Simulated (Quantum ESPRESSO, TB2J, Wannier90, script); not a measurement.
# MnS: a test of exchange couplings that could not be completed, part 2 of 2

Aim: exchange couplings of MnS from a Wannier model, and a test of them on the energies of other orders.

Quantum ESPRESSO, Wannier90 and TB2J; PBE with U = 4 eV on Mn, plane waves, collinear spins.

So far. Step 2 (The magnetic state): The run ends ferromagnetic, in the typed pattern.

### Step 7. Couplings by TB2J

Started as:

```sh
$ OMP_NUM_THREADS=1 wann2J.py --posfile POSCAR --efermi 11.0615 --kmesh 7 7 7 --elements Mn --prefix_up w_up --prefix_down w_dn --emin -16.1 --nz 60 --rcut 8 --np 1 --output_path TB2J_results > tb2j.out
```

Numbers of over 12 decimals in the logs are rounded to 6 here.

Output:

```text
TB2J version 0.9.22
Copyright (C) 2018-2026  TB2J group.
This software is distributed with the 2-Clause BSD License, without any warranty. For more details, see the LICENSE file delivered with this software.
Reading atomic structure from file ./POSCAR.
Reading Wannier90 hamiltonian: spin up.
Reading Wannier90 hamiltonian: spin down.
Starting to calculate exchange.
Using CPU for calculation.
starting to prepare eigenvalues and eigenvectors for 343 k-points...
Finished preparing eigenvalues and eigenvectors.
starting to prepare eigenvalues and eigenvectors for 343 k-points...
Finished preparing eigenvalues and eigenvectors.
A gap is found at -15.735704, set emin to it.
Green's function Calculation started.
All calculation finished. The results are in TB2J_results directory.
```

The first shells as TB2J gives them (meV; mean, least and largest), not tested:

```csv
pair,distance (Å),pairs,mean,least,largest
Mn-Mn,3.646,12,-1.13,-1.23,-0.986
Mn-Mn,3.660,12,-0.941,-0.981,-0.917
Mn-Mn,5.166,12,-3.51,-3.59,-3.36
Mn-Mn,6.306,12,-0.0835,-0.0927,-0.0738
Mn-Mn,6.331,24,-0.0713,-0.0798,-0.0658
```

### Step 8. Order ferro ++

The input, order.in:

```
&control
  calculation = 'scf', prefix = 'w', outdir = './tmp', pseudo_dir = './pseudo'
/
&system
  ibrav = 0, nat = 4, ntyp = 2
  ecutwfc = 72
  occupations = 'smearing', smearing = 'fd', degauss = 0.003675
  nspin = 2
  starting_magnetization(1) = 0.450
/
&electrons
  conv_thr = 1e-07, mixing_beta = 0.25, mixing_mode = 'local-TF', electron_maxstep = 100
/
CELL_PARAMETERS angstrom
 1.82999601 1.05654869 5.94184056
 -1.82999601 1.05654869 5.94184056
 0.00000000 -2.11309738 5.94184056
ATOMIC_SPECIES
 Mn 1.0 Mn.upf
 S 1.0 S.upf
ATOMIC_POSITIONS crystal
 Mn 0.00000000 0.00000000 0.00000000
 Mn 0.50000000 0.50000000 0.50000000
 S 0.74999955 0.74999955 0.74999955
 S 0.25000045 0.25000045 0.25000045
K_POINTS automatic
 10 10 10 0 0 0
HUBBARD ortho-atomic
 U Mn-3d 4.0
```

Started as:

```sh
$ OMP_NUM_THREADS=1 mpirun -n 4 pw.x -nk 4 -in order.in > order.out
```

Output:

```text
[excerpt: banner, timings and solver notes left out]
[banner, memory and clock lines left out]
     bravais-lattice index     =            0
     lattice parameter (alat)  =      11.9174  a.u.
     unit-cell volume          =     465.1666 (a.u.)^3
     number of atoms/cell      =            4
     number of atomic types    =            2
     number of electrons       =        42.00
[...]
ewald contribution        =    -285.34691191 Ry
     Hubbard energy            =       0.20999069 Ry
     total magnetization       =     8.00 Bohr mag/cell
     absolute magnetization    =     8.93 Bohr mag/cell
     convergence has been achieved in  25 iterations
     XML data file, charge density, pseudopotentials, collected wavefunctions
                                        0.00s GPU  (    5947 calls)
     Hubbard U routines
     Hubbard U routines
[key lines of the parts left out:]
!    total energy              =    -479.67152065 Ry
the Fermi energy is    12.3979 ev
```

Elapsed: 15 min, on 4 MPI ranks.

The run ends ferromagnetic, with a largest moment of 4.02 μB and 0.559 eV an atom from the first run.

### Step 9. Order antiferro +−

order.in: that of step 8 with these lines changed.

```diff
@@ -4,3 +4,3 @@
 &system
-  ibrav = 0, nat = 4, ntyp = 2
+  ibrav = 0, nat = 4, ntyp = 3
   ecutwfc = 72
@@ -9,2 +9,3 @@
   starting_magnetization(1) = 0.450
+  starting_magnetization(2) = -0.450
 /
@@ -18,7 +19,8 @@
 ATOMIC_SPECIES
- Mn 1.0 Mn.upf
+ Mn1 1.0 Mn.upf
+ Mn2 1.0 Mn.upf
  S 1.0 S.upf
 ATOMIC_POSITIONS crystal
- Mn 0.00000000 0.00000000 0.00000000
- Mn 0.50000000 0.50000000 0.50000000
+ Mn1 0.00000000 0.00000000 0.00000000
+ Mn2 0.50000000 0.50000000 0.50000000
  S 0.74999955 0.74999955 0.74999955
@@ -28,2 +30,3 @@
 HUBBARD ortho-atomic
- U Mn-3d 4.0
+ U Mn1-3d 4.0
+ U Mn2-3d 4.0
```

Output:

```text
[excerpt: banner, timings and solver notes left out]
[banner, memory and clock lines left out]
     bravais-lattice index     =            0
     lattice parameter (alat)  =      11.9174  a.u.
     unit-cell volume          =     465.1666 (a.u.)^3
     number of atoms/cell      =            4
     number of atomic types    =            3
     number of electrons       =        42.00
[...]
ewald contribution        =    -285.34691191 Ry
     Hubbard energy            =       0.09409931 Ry
     total magnetization       =     0.00 Bohr mag/cell
     absolute magnetization    =     9.44 Bohr mag/cell
     convergence has been achieved in  16 iterations
     XML data file, charge density, pseudopotentials, collected wavefunctions
                                        0.00s GPU  (    3991 calls)
     Hubbard U routines
     Hubbard U routines
[key lines of the parts left out:]
!    total energy              =    -479.84623929 Ry
the Fermi energy is    11.2412 ev
```

Wall time 9.1 min (4 MPI ranks).

The run ends antiferromagnetic, with a largest moment of 4.40 μB and -0.035 eV an atom from the first run.

### Step 10. Order antiferro q=(0,1/2,1/2) +−−+

order.in: that of step 9 with these lines changed.

```diff
@@ -4,3 +4,3 @@
 &system
-  ibrav = 0, nat = 4, ntyp = 3
+  ibrav = 0, nat = 8, ntyp = 3
   ecutwfc = 72
@@ -16,4 +16,4 @@
  1.82999601 1.05654869 5.94184056
- -1.82999601 1.05654869 5.94184056
- 0.00000000 -2.11309738 5.94184056
+ -3.65999203 2.11309738 11.88368111
+ -1.82999601 -1.05654869 11.88368111
 ATOMIC_SPECIES
@@ -24,5 +24,9 @@
  Mn1 0.00000000 0.00000000 0.00000000
- Mn2 0.50000000 0.50000000 0.50000000
- S 0.74999955 0.74999955 0.74999955
- S 0.25000045 0.25000045 0.25000045
+ Mn2 0.00000000 0.50000000 0.00000000
+ Mn2 0.50000000 0.00000000 0.50000000
+ Mn1 0.50000000 0.50000000 0.50000000
+ S 0.74999955 0.00000000 0.74999955
+ S 0.74999955 0.50000000 0.74999955
+ S 0.25000045 0.00000000 0.25000045
+ S 0.25000045 0.50000000 0.25000045
 K_POINTS automatic
```

Output:

```text
[excerpt: banner, timings and solver notes left out]
[banner, memory and clock lines left out]
     bravais-lattice index     =            0
     lattice parameter (alat)  =      11.9174  a.u.
     unit-cell volume          =     930.3332 (a.u.)^3
     number of atoms/cell      =            8
     number of atomic types    =            3
     number of electrons       =        84.00
     number of Kohn-Sham states=           50
     kinetic-energy cutoff     =      72.0000  Ry
[...]
total energy              =    -959.52465304 Ry
     estimated scf accuracy    <       0.90485181 Ry
     total magnetization       =     0.00 Bohr mag/cell
     absolute magnetization    =    19.45 Bohr mag/cell
     iteration #  2     ecut=    72.00 Ry     beta= 0.25
     total energy              =    -959.63497030 Ry
     estimated scf accuracy    <       0.52005929 Ry
     total magnetization       =    -0.00 Bohr mag/cell
     absolute magnetization    =    19.33 Bohr mag/cell
     iteration #  3     ecut=    72.00 Ry     beta= 0.25
     iteration #  3     ecut=    72.00 Ry     beta= 0.25
```

It took 38 min on 4 MPI ranks.

The run was cut off at its time limit.

### Step 11. Outcome

| Item | Value |
| --- | --- |
| test of the couplings | not completed |

What this shows: The rerun of the first order ended in another state than the one about which the couplings were taken, so the energies have no common zero.

[Logs and program files are shortened in this print: banners, set-up blocks, solver, clock and traceback lines can be left out without a mark of their own.]

[Logs are printed without paths, hosts, clocks, repeated set-up lines and the standing remarks that a program may print on its own settings, such as how far it seeks lower states.]

[Hosts, paths, dates, database ids (printed as entryN), source tags and the programs' standing remarks are cut or masked in the printed files.]

[Where a cell is said to come from a database of computed structures, the database is the Materials Project.]

[Lattice constants of own cells that a recipe calls measured were typed without a cited source.]
